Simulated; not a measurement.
# Phonon-limited resistivity of CaSi2 (P-3m1), part 4 of 5

Each step names its level of theory.

So far. Step 4 (Relaxing tightly for phonons): The largest force is now 7.9e-4 eV/Å and the largest stress component 0.0071 GPa, small enough for phonons. Step 5 (Lattice stability: q 2×2×2, k 6×6×4): Among the solved wavevectors the lowest mode, translations apart, is 92.8 cm⁻¹, so these are real on this k mesh.

## (6) Coupling and resistivity: q 2×2×2, k 6×6×4, scattering 8×8×8

Level of this step: DFT PBEsol, scalar-relativistic, plane waves, PAW.

The cheapest meshes give a first estimate and the cost of a run.

The input, input.yaml:

```yaml
crystal:
  lattice:
    - [3.8759938627, 0.0, 0.0]
    - [-1.9379969313, 3.35670915, 0.0]
    - [0.0, 0.0, 4.7926089895]
  atoms:
    - { symbol: Ca, position: [0.0, 0.0, 0.0] }
    - { symbol: Si, position: [0.3333333333, 0.6666666667, 0.4149587504] }
    - { symbol: Si, position: [0.6666666667, 0.3333333333, 0.5850412496] }
kpoints:
  mp_grid: { grid: [6, 6, 4] }
hamiltonian:
  xc: pbesol
scf:
  occupations: { method: methfessel_paxton, width: 0.2 }
output:
  eigenvalues: true
phonons:
  method: dfpt
  qmesh: [2, 2, 2]
  temperatures: { t_max: 1000, t_step: 50 }
  qpath:
    path:
      - [[0.0, 0.0, 0.0], [0.5, 0.0, 0.0], [0.33333333, 0.33333333, 0.0], [0.0, 0.0, 0.0], [0.0, 0.0, 0.5], [0.5, 0.0, 0.5], [0.33333333, 0.33333333, 0.5], [0.0, 0.0, 0.5]]
      - [[0.5, 0.0, 0.5], [0.5, 0.0, 0.0]]
      - [[0.33333333, 0.33333333, 0.5], [0.33333333, 0.33333333, 0.0]]
    npoints: 10
  electrical_resistivity:
    mesh: [8, 8, 8]
    temperatures: [20.0, 50.0, 77.0, 100.0, 150.0, 200.0, 300.0, 400.0, 600.0, 800.0]
  superconductivity: { mesh: [8, 8, 8], eliashberg_equations: false }
  electron_occupations: "off"
```

Command:

```
$ dft run input.yaml --threads 4 --pin off --max-ram 10240MiB --backend cpu --events-out ev --progress --plain --runs-dir out
```

Numbers of over 12 decimals in the logs are rounded to 6 here.

Output:

```text
[...]
Crystal: 3 atoms, lattice volume = 62.355 Å³
Basis set: ecut = 420 eV, 1241 PW (Γ), exchange–correlation on 54×54×72 points (8 copies of the dense FFT grid, shifted against one another)
Bands: 13, of which v1, the nominal top of the filled ones, is band 9 counted from 1 (8 counted from 0)
Symmetry: 12 space group operations
k-points: 24 of 144
[...]
SCF iter   1: F=—  HF=-3037.943942 eV  |F-HF|=—  |Δ(HF+E_count)|=         —  Δρ=4.66e-3  dr2=1.62e-2  ethr=1.77e-3  ⟨swp⟩=6.3  Hψ=2063  notcnv=0
[...]
SCF iter   9: F=-3037.939577 eV  HF=-3037.939577 eV  |F-HF|=9.09e-13  |Δ(HF+E_count)|=  2.73e-12  S|Δr|=    0.00e0  Δρ=2.13e-8  dr2=2.13e-13  ethr=1.00e-12  ⟨swp⟩=5.2  Hψ=1221  notcnv=0
SCF 1 converged in 9 iterations: F = -3037.939577 eV  dr2 = 2.13e-13
[...]
SCF iter   3: F=-3037.939577 eV  HF=-3037.939577 eV  |F-HF|=4.55e-12  |Δ(HF+E_count)|=  8.64e-12  S|Δr|=    0.00e0  Δρ=1.21e-7  dr2=6.45e-12  ethr=1.00e-12  ⟨swp⟩=1.3  Hψ=841  notcnv=0
SCF 2 converged in 3 iterations: F = -3037.939577 eV  dr2 = 6.45e-12
[...]
SCF iter   1: F=—  HF=-3037.943942 eV  |F-HF|=—  |Δ(HF+E_count)|=         —  Δρ=4.66e-3  dr2=1.62e-2  ethr=1.77e-3  ⟨swp⟩=6.3  Hψ=2063  notcnv=0
[...]
SCF iter   9: F=-3037.939577 eV  HF=-3037.939577 eV  |F-HF|=9.09e-13  |Δ(HF+E_count)|=  2.73e-12  S|Δr|=    0.00e0  Δρ=2.10e-8  dr2=2.02e-13  ethr=1.00e-12  ⟨swp⟩=2.2  Hψ=628  notcnv=0
SCF 3 converged in 9 iterations: F = -3037.939577 eV  dr2 = 2.02e-13
[...]
SCF converged after 9 iterations
[...]
Free energy (F): -3037.939577 eV
[...]
Internal energy: -3037.934270 eV  (E = F + TS)
E sigma→0 (E₀):  -3037.938250 eV
Entropy (-TS):   -0.005307 eV (-1.769 meV/atom)
Fermi energy:    8.170212 eV
[...]
--- Band table (eV; the first three rows and the last of 24) ---
  k-point 0: bands = [... 5 lower, 4.2783, 6.2965, 6.5746, 6.5746, 9.4083, 10.2776, 10.2776, 11.5563]
  k-point 1: bands = [... 5 lower, 2.9886, 6.7311, 6.7311, 8.0639, 9.4837, 9.4837, 9.5526, 11.1491]
  k-point 2: bands = [... 5 lower, 2.1861, 6.9240, 6.9240, 9.0147, 9.0147, 9.6795, 10.3314, 10.4931]
  k-point 23: bands = [... 5 lower, -0.0534, 3.3403, 5.6420, 5.6420, 9.0240, 11.4720, 11.4720, 12.5437]
[...]
ASR residual: 1.083e-5 → 0.000e0 eV/Å²; symmetrization residual: 2.563e-7 eV/Å²
  ASR residual per site (eV/Å²): 7.44e-6 1.08e-5 1.08e-5
  Γ frequencies (cm⁻¹): 0.00 0.00 0.00 187.48 187.48 219.63 266.56 432.16 432.16
--- Phonons (arbitrary-q DFPT): 4 irreducible q on the 2×2×2 mesh ---
[...]
interpolated dispersion: 93 rows × 9 modes
[...]
--- Electrical resistivity: potentials and phonons of a 2×2×2 supercell ---
  scattering by harmonic phonons alone, with no dipole-dipole term; scattering by other electrons, impurities, surfaces and spin disorder is left out, and so is spin–orbit coupling
  the resistivity is that of a variational response, whose dependence on the energy is improved iteratively
  at the Fermi level of each mesh (of a tensor a third of its trace):
           mesh   spin    states/(eV spin)  plasma energy (eV)         λ      λ_tr    ħω_log (meV)
          8×8×8                     0.3072              3.2196    0.2272    0.2406          21.960
          4×4×4                     0.3856              2.4986    0.2604    0.2595          25.078
  resistivity on the deck's mesh, µΩ·cm:
     T (K)       trace/3  mesh converged            xx            yy            zz    lowest order   relaxation time
     20.00     2.7890e-2              no     2.3308e-2     2.3308e-2     3.7055e-2       7.3319e-2         3.4351e-2
     50.00     8.3952e-1              no     6.9265e-1     6.9265e-1      1.1332e0        1.2564e0         8.8791e-1
     77.00      2.5936e0              no      2.1669e0      2.1669e0      3.4470e0        3.2911e0          2.6486e0
    100.00      4.6055e0              no      3.8495e0      3.8495e0      6.1175e0        5.4312e0          4.6443e0
    150.00      9.7274e0              no      8.0952e0      8.0952e0      1.2992e1        1.0627e1          9.7086e0
    200.00      1.5111e1              no      1.2554e1      1.2554e1      2.0225e1        1.6000e1          1.5030e1
    300.00      2.5613e1              no      2.1281e1      2.1281e1      3.4277e1        2.6559e1          2.5419e1
    400.00      3.5683e1              no      2.9677e1      2.9677e1      4.7694e1        3.6804e1          3.5389e1
    600.00      5.5141e1              no      4.5962e1      4.5962e1      7.3498e1        5.6823e1          5.4663e1
    800.00      7.4263e1              no      6.2013e1      6.2013e1      9.8763e1        7.6795e1          7.3600e1
  mean free path at 20 K (of a tensor a third of its trace): 18757 nm by what each carries, 12439 by the Fermi surface alone
  Hall coefficient in a weak field at 20 K (a third of the trace): 7.206e-10 m³/C (how far it moves between the two finest meshes is not known); by each state's relaxation time: 4.050e-10 m³/C; by a constant relaxation time: -3.203e-10 m³/C
[...]
the resistivity times a path that all electrons share, by the Fermi surface of the deck's mesh alone (a third of the trace): 3.396e-15 Ω·m²
  not converged in the mesh (λ; λ_tr; the resistivity at 20 K by 60.30 %; the resistivity at 50 K by 53.22 %; the resistivity at 77 K by 81.59 %; the resistivity at 100 K by 96.59 %; the resistivity at 150 K by 115.72 %; the resistivity at 200 K by 125.27 %; the resistivity at 300 K by 132.70 %; the resistivity at 400 K by 134.46 %; the resistivity at 600 K by 132.93 %; the resistivity at 800 K by 129.41 %): between  [...]
  vibrations of 8 cells: unjudged by the run; compare a larger repeat
  the changes of the potential over all sites missed a rigid shift's by 0.00 % (the site terms' by 0.00 %)
  between the force constants' wavevectors the phonons are obtained by Fourier interpolation alone: phonons.electron_occupations is off
--- Superconductivity: potentials and phonons of a 2×2×2 supercell ---
  pairing by harmonic phonons, in the closed forms alone; spin fluctuations are left out, and so is spin–orbit coupling
           mesh         λ    ħω_log (meV)  μ* declared at (meV)
          8×8×8    0.2272          21.960               29.251
          4×4×4    0.2604          25.078               31.625
  λ by the species' shares of the modes' patterns: Ca 0.0790, Si 0.1482
  transition temperature on the deck's mesh (K), isotropic and anisotropic, restricted to the Fermi surface (FSR) and over the full bandwidth (FBW), and the last with the density of states resolved in a narrower window:
        μ*   McMillan   Allen–Dynes      iso. FSR      iso. FBW    aniso. FSR    aniso. FBW  narrow window
      0.08      0.018         0.018             -             -             -             -              -
      0.10      0.003         0.003             -             -             -             -              -
      0.12      0.000         0.000             -             -             -             -              -
      0.13      0.000         0.000             -             -             -             -              -
      0.14      0.000         0.000             -             -             -             -              -
      0.16      0.000         0.000             -             -             -             -              -
      0.20          -             -             -             -             -             -              -
  not judged without the Eliashberg equations: between neighbouring meshes, the two finest first, λ moves by 14.61 %
  vibrations of 8 cells: unjudged by the run; compare a larger repeat
[...]
```

It took 38 s on 4 threads of Arm Neoverse V1, shared host; peak memory 0.8 GiB; 2.4 min of CPU time.

Numbers from this step:

* resistivity at 300 K: 25.61 μΩ cm, mean of the axes
* coupling constant λ: 0.2272
* density of states at the Fermi level: 0.3072 states/eV a spin and cell
* log mean phonon energy ħω_log: 21.96 meV
* transport coupling constant λ_tr: 0.2377, 0.2377, 0.2463 (xx, yy, zz)
* Drude plasma energy: 3.423, 3.423, 2.767 eV (xx, yy, zz)
* resistivity times mean free path: 30.86, 30.86, 40.15 × 10⁻¹⁶ Ω m² (xx, yy, zz)
* second-moment phonon energy ħω₂: 29.25 meV

The Eliashberg function α²F has structure finer than the step of the table below, so its rows give means over 1 meV, whole bins alone (the curve runs from 0.212 to 54.2 meV). Peaks (meV: height): α²F 26.1: 0.198, 35.5: 0.121, 52.0: 0.533; α²F tr 26.1: 0.210, 35.5: 0.141, 52.0: 0.536.

The Eliashberg function α²F by phonon energy; means over each step:

```
phonon energy (meV)      α²F   α²F tr
                  2   8.1e-6   8.1e-6
                  3   1.6e-4   1.6e-4
                  4   4.3e-4   4.3e-4
                  5  0.00191  0.00215
                  6  0.00498  0.00604
                  7  0.00853   0.0109
                  8   0.0133   0.0170
                  9   0.0317   0.0403
                 10   0.0475   0.0589
                 11   0.0490   0.0581
                 12   0.0585   0.0685
                 13   0.0539   0.0582
                 14   0.0399   0.0398
                 15   0.0527   0.0507
                 16   0.0573   0.0565
                 17   0.0473   0.0499
                 18   0.0473   0.0510
                 19   0.0444   0.0493
                 20   0.0428   0.0486
                 21   0.0502   0.0576
                 22   0.0719   0.0781
                 23   0.0822   0.0851
                 24   0.0876   0.0889
                 25    0.138    0.145
                 26    0.185    0.197
                 27    0.137    0.142
                 28   0.0731   0.0748
                 29   0.0351   0.0374
                 30  0.00285  0.00318
                 31        0        0
                 32        0        0
                 33  0.00270   3.7e-4
                 34   0.0294  0.00985
                 35   0.0816   0.0659
                 36   0.0972    0.108
                 37   0.0793   0.0869
                 38   0.0644   0.0702
                 39   0.0556   0.0603
                 40   0.0490   0.0528
                 41   0.0458   0.0489
                 42   0.0434   0.0443
                 43   0.0465   0.0447
                 44   0.0617   0.0552
                 45   0.0271   0.0231
                 46   0.0186   0.0136
                 47   0.0570   0.0469
                 48   0.0560   0.0506
                 49   0.0383   0.0392
                 50   0.0339   0.0381
                 51   0.0409   0.0437
                 52    0.332    0.334
                 53    0.172    0.168
```

Some states were left unconverged by the eigensolver. By its own test the run is not converged in the mesh. λ = 0.227 and 25.6 μΩ cm at 300 K. The run's own test puts 133 % between its two finest meshes on the component of the resistivity at 300 K that moves most, so it is not converged. By the run's own test λ moves by 15 % between its two finest scattering meshes.

## (7) Electron–phonon run: q 3×3×2, k 6×6×4, scattering 12×12×8

The next rung changes the q mesh, which sets the reach of the force constants and couplings; the scattering mesh, which samples the Fermi surface; the phonon self-energy between the q points, now taken in.

Edit input.yaml of step 6 so:

```diff
@@ -19,3 +19,3 @@
   method: dfpt
-  qmesh: [2, 2, 2]
+  qmesh: [3, 3, 2]
   temperatures: { t_max: 1000, t_step: 50 }
@@ -28,5 +28,4 @@
   electrical_resistivity:
-    mesh: [8, 8, 8]
+    mesh: [12, 12, 8]
     temperatures: [20.0, 50.0, 77.0, 100.0, 150.0, 200.0, 300.0, 400.0, 600.0, 800.0]
-  superconductivity: { mesh: [8, 8, 8], eliashberg_equations: false }
-  electron_occupations: "off"
+  superconductivity: { mesh: [12, 12, 8] }
```

Output:

```text
[...]
Crystal: 3 atoms, lattice volume = 62.355 Å³
Basis set: ecut = 420 eV, 1241 PW (Γ), exchange–correlation on 54×54×72 points (8 copies of the dense FFT grid, shifted against one another)
Bands: 13, of which v1, the nominal top of the filled ones, is band 9 counted from 1 (8 counted from 0)
Symmetry: 12 space group operations
k-points: 24 of 144
[...]
not converged in the mesh (λ): between neighbouring meshes, the two finest first, λ moves by 5.36 % and the anisotropic transition temperature over the full bandwidth at μ* = 0.13 by nothing (neither mesh has one); converged means that the two finest part by at most 2.00 % and 5.00 %
  vibrations of 18 cells: unjudged by the run; compare a larger repeat
[...]
[key lines of the parts left out:]
SCF converged after 9 iterations
Free energy (F): -3037.939577 eV
Fermi energy:    8.170212 eV
```

Run time: 6.7 min. Hardware: 4 threads; peak memory 3.4 GiB.

Numbers from this step:

- zero point energy: 0.1293 eV/cell
- Debye temperature (second moment): 480 K
- resistivity at 300 K: 20.67 μΩ cm, mean of the axes
- coupling constant λ: 0.2307
- density of states at the Fermi level: 0.3132 states/eV a spin and cell
- log mean phonon energy ħω_log: 21.36 meV
- transport coupling constant λ_tr: 0.2424, 0.2424, 0.2315 (xx, yy, zz)
- Drude plasma energy: 3.957, 3.957, 2.887 eV (xx, yy, zz)
- resistivity times mean free path: 25.49, 25.49, 39.29 × 10⁻¹⁶ Ω m² (xx, yy, zz)
- second-moment phonon energy ħω₂: 29.14 meV

Some states were left unconverged by the eigensolver. By its own test the run is not converged in the mesh. λ = 0.231 and 20.7 μΩ cm at 300 K, against 0.227 and 25.6 in the run with q 2×2×2, k 6×6×4, scattering 8×8×8 (+1.5 % and -19.3 %). The run's own test puts 104 % between its two finest meshes on the component of the resistivity at 300 K that moves most, more than that change.

## (8) Tight relaxation (LDA, PAW)

The cell is relaxed at this level, with tight thresholds.

Total energies of two functionals don't compare.

This step: DFT LDA, scalar-relativistic, plane waves, PAW.

The input, input.yaml:

```yaml
crystal:
  lattice:
    - [3.8762508997, 0.0, 0.0]
    - [-1.9381254498, 3.3569317506, 0.0]
    - [0.0, 0.0, 4.7911724619]
  atoms:
    - { symbol: Ca, position: [0.0, 0.0, 0.0] }
    - { symbol: Si, position: [0.3333333333, 0.6666666667, 0.4149805636] }
    - { symbol: Si, position: [0.6666666667, 0.3333333333, 0.5850194364] }
kpoints:
  mp_grid: { grid: [9, 9, 6] }
hamiltonian:
  xc: lda
scf:
  occupations: { method: methfessel_paxton, width: 0.2 }
output:
  forces: true
  stress: true
  eigenvalues: true
relax:
  adjacent_minimum: "off"
  f_tol: 0.001
  max_steps: 60
  cell: { stress_tol: 0.01 }
```

Output:

```text
[the first part of the log is left out]
  E_paw        = -1788.467925  (= ΣΔE_a)
  E_vpaw       = -71.625296  (= ΣTr[D̂ρ^β])
  E_aug_tail   = 0.000006  (compensation charges beyond the density's cutoff)
  E_ewald      = -919.597033
  E_core_change = 0.451827  (= ΣΔE_core)
  E_smearing   = -0.003088  (= −TS)
  E_closure    = 0.000000  (closes the sum)
  Σ components = -2991.233255   (vs F -2991.233255, Δ=0.00e0)
--- Forces (eV/Å), atoms counted from 1 ---
  atom   1  Ca     0.00000000     0.00000000     0.00000000
  atom   2  Si    -0.00000000     0.00000000     0.00003706
  atom   3  Si     0.00000000    -0.00000000    -0.00003706
  max |Σ_I F_I| component: 9.25e-18 eV/Å
--- Stress (GPa, compression-positive) ---
        0.000058       0.000000      -0.000000
        0.000000       0.000058      -0.000000
       -0.000000      -0.000000       0.000097
  P = ⅓ Tr σ = 0.0001 GPa (0.001 kbar)
--- Band table (eV; the first three rows and the last of 62) ---
[...]
--- Relaxed structure (6 steps of the walk, 6 accepted, 2 SCFs on fresh bases) ---
[...]
cell:  # Å, volume = 60.3788 Å³
    - [3.847250, -2.865160061808419e-11, 0]
    - [-1.923625, 3.331816, 0]
    - [0, 0, 4.710350]
  atoms:
    - { symbol: Ca, position: [0, 0, 0] }
    - { symbol: Si, position: [0.333333, 0.666667, 0.413891] }
    - { symbol: Si, position: [0.666667, 0.333333, 0.586109] }
```

Wall time 6.3 s (4 threads); peak memory 0.42 GiB; 23 s of CPU time.

The steps of the relaxation:

| step | energy less that of the first step (eV) | largest force component (eV/Å) | pressure (GPa) | volume (Å³) |
| --- | --- | --- | --- | --- |
| 1 | 0.0000 | 0.0321 | -1.97 | 62.34 |
| 2 | -0.0112 | 0.0926 | 0.12 | 60.36 |
| 3 | -0.0122 | 0.0436 | -0.13 | 60.52 |
| 4 | -0.0125 | 0.0098 | -0.06 | 60.44 |
| 5 | -0.0125 | 0.0002 | 0.00 | 60.39 |
| 6 | -0.0122 | 0.0001 | -0.01 | 60.39 |
| 7 | -0.0122 | 0.0000 | 0.00 | 60.38 |
| 8 | -0.0122 | 0.0000 | 0.00 | 60.38 |

The log counts 2 steps on a newly chosen plane-wave basis, not all of them marked here; energy and pressure can jump at such steps.

```
conventional cell, symmetrised  before  after  change
                         a (Å)   3.876  3.847  -0.7 %
                         b (Å)   3.876  3.847  -0.7 %
                         c (Å)   4.791  4.710  -1.7 %
              volume (Å³/atom)   20.78  20.13  -3.2 %
```

The relaxed structure:

```
Ca Si
1.0
     3.84725    0.00000    0.00000
    -1.92363    3.33182    0.00000
     0.00000    0.00000    4.71035
Ca Si
1 2
Direct
  0.00000 0.00000 0.00000
  0.33333 0.66667 0.41389
  0.66667 0.33333 0.58611
```

This step gave:

```
pressure        : 7.11e-5 GPa
volume per atom : 20.13 Å³
```

The largest force is now 3.7e-5 eV/Å and the largest stress component 9.7e-5 GPa, small enough for phonons.

(Part 4 of 5 ends here.)

[Logs are printed without paths, hosts, clocks, repeated set-up lines and the standing remarks that a program may print on its own settings, such as how far it seeks lower states.]

[Hosts, paths, dates, database ids (printed as entryN), source tags and the programs' standing remarks are cut or masked in the printed files.]
